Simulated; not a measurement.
# Cs2InAgBr6 (Fm-3m): band gap by G0W0 on r2SCAN, part 3 of 3

Wanted: the gap of Cs2InAgBr6 (Fm-3m) with a many-body correction, and the time that it takes.

r2SCAN, then G0W0 on it, plane waves, PAW. Known limits of the many-body steps: finite bands, screening cutoff and k mesh; no spin-orbit coupling in G0W0; d shells not analysed; screening cutoff under 40 eV in some runs.

So far. Step 3 (The r2SCAN band structure): Over mesh and path the gap is 0.722 eV, direct, at k = Γ. Step 4 (G0W0 on the 2×2×2 mesh): Over all 3 irreducible mesh points the G0W0 gap is 1.592 eV, direct, at k = Γ. The r2SCAN gap of this run on the mesh is 0.706 eV. The two states that bound the G0W0 gap lie that far apart at the start, so the correction of the gap is 1.592 − 0.706 = +0.886 eV. The start of this run differs from the step before in mesh (4×4×4 and 2×2×2).

In doubt: one-shot GW on d or f shells is unsure (step 4), so the values of those runs are not to be relied on; masses and optical values from hybrid runs of this build are listed as unsure (in some of the runs), which bears on the screening that GW takes from such a start.

### 5. Spin-orbit coupling

This run has two-component orbitals with spin-orbit coupling.

This step: DFT, r2SCAN with spin-orbit coupling, plane waves, PAW.

File input.yaml:

```yaml
crystal:
  lattice:
    - [0.0, 5.5, 5.5]
    - [5.5, 0.0, 5.5]
    - [5.5, 5.5, 0.0]
  atoms:
    - { symbol: Cs, position: [0.75, 0.75, 0.75] }
    - { symbol: Cs, position: [0.25, 0.25, 0.25] }
    - { symbol: In, position: [0.0, 0.0, 0.0] }
    - { symbol: Ag, position: [0.5, 0.5, 0.5] }
    - { symbol: Br, position: [0.755241594, 0.244758406, 0.244758406] }
    - { symbol: Br, position: [0.244758406, 0.244758406, 0.755241594] }
    - { symbol: Br, position: [0.244758406, 0.755241594, 0.755241594] }
    - { symbol: Br, position: [0.244758406, 0.755241594, 0.244758406] }
    - { symbol: Br, position: [0.755241594, 0.244758406, 0.755241594] }
    - { symbol: Br, position: [0.755241594, 0.755241594, 0.244758406] }
kpoints:
  mp_grid: { grid: [4, 4, 4] }
  band_path:
    path:
      - [0.0, 0.0, 0.0]
      - [0.5, 0.0, 0.5]
      - [0.625, 0.25, 0.625]
      - [0.375, 0.375, 0.75]
      - [0.5, 0.5, 0.5]
      - [0.5, 0.25, 0.75]
    npoints: 1
hamiltonian:
  xc: r2scan
scf:
  occupations: { method: fermi_dirac, width: 0.02 }
  n_extra_bands: 14
magnetization:
  noncollinear: true
  spin_orbit: true
output:
  eigenvalues: true
  forces: true
  stress: true
  write_density: true
  write_potential: true
  elf: true
  volumetric_format: npy
```

The run is started by

```console
$ dft run input.yaml --threads 3 --pin off --max-ram 92160MiB --backend cuda --events-out ev --progress --plain --runs-dir out --devices 1 --max-vram 13GiB
```

Numbers of over 12 decimals in the logs are rounded to 6 here.

The program printed:

```text
[...]
GPUs: using 1 of 1 available (devices: 1).
[...]
non-collinear run that drives no moment, with spin-orbit: no starting moment large enough to seed its density (crystal.atoms[].spin), no starting occupations that ask for one, no magnetisation constraint and no magnetic field, so the semilocal B_xc is pinned to zero
[...]
GPU FFT provider: cuFFT
GPU libraries: cuBLAS 13.8.2, cuFFT 12.4.0, cuSOLVER 12.3.4
Crystal: 10 atoms, lattice volume = 332.750 Å³
Basis set: ecut = 500 eV, 8393 PW (Γ), exchange–correlation on 240×240×240 points (64 copies of the dense FFT grid, shifted against one another)
Bands: 106, of which v1, the nominal top of the filled ones, is band 92 counted from 1 (91 counted from 0)
Symmetry: 48 space group operations + 48 with time reversal
[...]
k-points: 8 of 64
Projection manifold: j_resolved (fully-relativistic pseudo-atomic orbitals)
[...]
GPU buffer pool allocated for 216000 grid points (all kernels)
[...]
SCF iter   1: F=—  HF=-41296.756197 eV  |F-HF|=—  |Δ(HF+E_count)|=         —  Δρ=3.03e-2  dr2=4.42e0  dr2_τ=6.94e-3  dr2_m=0.00e0 (ungated)  ethr=3.10e-3  |M|=0.00e0 ∫|m|=0.00e0 μB  |m|>n=0.0e0 m-floor=0.0e0 τ_xc=0.0e0  β_m=0.30  ⟨swp⟩=10.6  Hψ=2288  notcnv=0  defer=6
[...]
spin=Noncollinear: Resta preconditioning applied to the charge; magnetization (m_x, m_y, m_z) channels mix plain (no charge-response kernel on spin).
[...]
site 6: m = (+0.0000, +0.0000, +0.0000) μB, |m| = 0.0000 μB  (R = 1.11 Å)
  site 7: m = (+0.0000, +0.0000, +0.0000) μB, |m| = 0.0000 μB  (R = 1.11 Å)
  site 8: m = (+0.0000, +0.0000, +0.0000) μB, |m| = 0.0000 μB  (R = 1.11 Å)
  site 9: m = (+0.0000, +0.0000, +0.0000) μB, |m| = 0.0000 μB  (R = 1.11 Å)
Free energy (F): -41294.931947 eV
[...]
Internal energy: -41294.931947 eV  (E = F + TS)
E sigma→0 (E₀):  -41294.931947 eV
Fermi energy:    4.132734 eV
[...]
--- Forces (eV/Å), atoms counted from 1 ---
  atom   1  Cs    -0.00000000    -0.00000000    -0.00000000
  atom   2  Cs    -0.00000000    -0.00000000    -0.00000000
  atom   3  In     0.00000000     0.00000000     0.00000000
  atom   4  Ag     0.00000000    -0.00000000    -0.00000000
  atom   5  Br    -0.01405808    -0.00000000     0.00000000
  atom   6  Br     0.00000000     0.00000000    -0.01405808
  atom   7  Br     0.01405808     0.00000000     0.00000000
  atom   8  Br     0.00000000    -0.01405808    -0.00000000
  atom   9  Br    -0.00000000     0.01405808     0.00000000
  atom  10  Br     0.00000000    -0.00000000     0.01405808
  max |Σ_I F_I| component: 1.65e-17 eV/Å
--- Stress (GPa, compression-positive) ---
        0.493410       0.000000       0.000000
        0.000000       0.493410      -0.000000
        0.000000      -0.000000       0.493410
  P = ⅓ Tr σ = 0.4934 GPa (4.934 kbar)
--- Band table (eV; the first three rows and the last of 8) ---
  k-point 0: bands = [... 88 lower, 3.7646, 3.7646, 3.7646, 3.7646, 4.4638, 4.4638, 8.7619, 8.7619, ... 10 higher]
  k-point 1: bands = [... 88 lower, 3.3907, 3.3907, 3.5025, 3.5025, 5.2788, 5.2788, 8.4628, 8.4628, ... 10 higher]
  k-point 2: bands = [... 88 lower, 3.1144, 3.1144, 3.3157, 3.3157, 6.2557, 6.2557, 7.5986, 7.5986, ... 10 higher]
  k-point 7: bands = [... 88 lower, 2.9390, 2.9390, 3.2864, 3.2864, 7.1043, 7.1043, 8.6604, 8.6604, ... 10 higher]
[key lines of the parts left out:]
SCF converged after 8 iterations
Magnetization: |M| = 0.0000 μB,  M = (+0.0000, +0.0000, +0.0000) μB
```

It took 15 s on 1 × NVIDIA H100 80GB HBM3 (shared by 6 runs) with 3 threads of AMD EPYC 7R13 (Zen 3), shared host; peak memory 2.2 GiB; 27 s of CPU time.

Numbers from this step:

| Item | Value |
| --- | --- |
| pressure | 0.4934 GPa |
| gap | 0.6992 eV |
| valence top at | Γ |
| conduction bottom at | Γ |
| least direct gap | 0.6992 eV |

Over mesh and listed points the gap is 0.699 eV, direct, at k = Γ. r2SCAN+SOC against r2SCAN: 0.699 − 0.722 = −0.023 eV, with the same mesh, set of files (read in its fully relativistic form for the spin-orbit run) and cutoff, and both edges at the same k points. The spin-orbit run sees mesh and listed points alone, so its gap is an upper bound: the coupling can move an edge off these points, and the change over the zone, its sign included where it is small, is not known.

### 6. The runs together

Each gap is the least one over the points named; times are wall times on shared hosts, not benchmarks. A G0W0 time includes the run's own self-consistent start. Runs with listed points see these and the mesh alone, so an edge that moves elsewhere is missed. Rows marked * are further runs, not shown as steps, whose inputs differ from the G0W0 step on the same start in the columns given; solver thresholds can differ too.

```
       level   mesh       files, cutoff   bands summed, screening                         points  gap (eV)  valence top  conduction bottom  least direct gap (eV)   time
      r2SCAN  4×4×4  soft_2 PAW, 500 eV                         -                  mesh and path     0.722            Γ                  Γ                  0.722   13 s
  r2SCAN+SOC  4×4×4  soft_2 PAW, 500 eV                         -         mesh and listed points     0.699            Γ                  Γ                  0.699   15 s
G0W0@r2SCAN*  2×2×2  soft_2 PAW, 500 eV                209, 36 eV  all 3 irreducible mesh points     1.796            Γ                  Γ                  1.796  9.8 s
G0W0@r2SCAN*  2×2×2  soft_2 PAW, 500 eV                507, 72 eV  all 3 irreducible mesh points     1.545            Γ                  Γ                  1.545   16 s
 G0W0@r2SCAN  2×2×2  soft_2 PAW, 500 eV              1039, 120 eV  all 3 irreducible mesh points     1.592            Γ                  Γ                  1.592   32 s
G0W0@r2SCAN*  2×2×2  soft_2 PAW, 500 eV  507, 72 eV, plasmon pole  all 3 irreducible mesh points     1.586            Γ                  Γ                  1.586   20 s
```

### 7. Outcome

| Property | Result |
| --- | --- |
| r2SCAN gap over mesh and path | 0.722 eV, direct, at k = Γ |
| G0W0@r2SCAN gap over all 3 irreducible mesh points | 1.592 eV, direct, at k = Γ |
| r2SCAN+SOC gap over mesh and listed points | 0.699 eV |
| GW settings | 2×2×2 mesh, 993 empty bands, screening to 120 eV |
| known limits | finite bands, screening cutoff and k mesh; no spin-orbit coupling in G0W0; d shells not analysed; screening cutoff under 40 eV in some runs |

What this shows: Over all 3 irreducible mesh points the G0W0 gap is 1.592 eV, direct, at k = Γ. The r2SCAN gap of this run on the mesh is 0.706 eV. The two states that bound the G0W0 gap lie that far apart at the start, so the correction of the gap is 1.592 − 0.706 = +0.886 eV. The valence state moves by 3.179 − 3.747 = −0.568 eV and the conduction state by 4.771 − 4.452 = +0.319 eV, on the run's own scale; with 209 bands the edge states move by −0.150 and +0.940 eV, so the split between the edges depends on the bands and cutoff. Both edges that r2SCAN shows over mesh and path lie at k points where levels were corrected. Levels at other points were not corrected, so a lower G0W0 gap elsewhere in the zone is not ruled out. From 209 bands and 36 eV to 1039 bands and 120 eV the gap moves by 1.592 − 1.796 = −0.204 eV (rung by rung 1.796, 1.545, 1.592 eV); bands and screening cutoff rise together, so their parts are not told apart. The gap turns back along the series (1.796, 1.545, 1.592 eV), so no line is drawn and the limit is not known. With the plasmon pole model in place of the contour deformation model and all else as in the G0W0@r2SCAN row with 507 bands, the gap differs by 1.586 − 1.545 = +0.041 eV. G0W0 on other starts in this series, not shown as steps and not all at these settings: 1.907 eV on HSE06 (2×2×2, soft_2 PAW, 507 bands, 72 eV). r2SCAN+SOC against r2SCAN: 0.699 − 0.722 = −0.023 eV, with the same mesh, set of files (read in its fully relativistic form for the spin-orbit run) and cutoff, and both edges at the same k points. The spin-orbit run sees mesh and listed points alone, so its gap is an upper bound: the coupling can move an edge off these points, and the change over the zone, its sign included where it is small, is not known. What spin-orbit coupling does to the G0W0 levels was not computed, so no sum with the G0W0 gap is formed. The G0W0 runs are scalar-relativistic. One-shot GW is known to converge slowly in bands for compounds with shallow d shells. The cell holds Ag and In; the filling of the d shell and its place against the gap were not analysed here. No pair of G0W0 runs that differ in the mesh alone is shown (2×2×2 is a supercell whose nearest images lie 16 Å apart), so the error from the mesh is not known here. G0W0@r2SCAN runs of this series with other atomic data on the same mesh, not shown as steps, give 1.554 eV (hard PAW, 870 eV, 541 bands, screening to 72 eV; the table's row with the same empty bands and screening cutoff has 1.545 eV); where bands and cutoffs differ too, the part of the files is not isolated. A screening cutoff under 40 eV is crude: G0W0@r2SCAN with 209 bands at 36 eV.

[Paths, hosts, dates, memory and timing lines, banners, echoed tables and standing remarks are left out of the program output.]

[Logs are printed without paths, hosts, clocks, repeated set-up lines and the standing remarks that a program may print on its own settings, such as how far it seeks lower states.]

[Runs of the session that timed out or met a known fault of the program may be left out.]

[Cells called generated may have been cut or substituted from an entry of the Crystallography Open Database or the Materials Project.]

[Hosts, paths, dates, database ids (printed as entryN), source tags and the programs' standing remarks are cut or masked in the printed files.]

[Where an RPA ε∞ is given, it is that of the G0W0 mesh and is not shown converged in it. Names of k-points follow the symmetry that the program found, which can be lower than the space group named. Band edges on a path are those of the sampled points; other points can move an edge, and change direct to indirect where valleys lie close.]

[Hybrid gaps are those of their k-mesh and are not shown converged in it.]
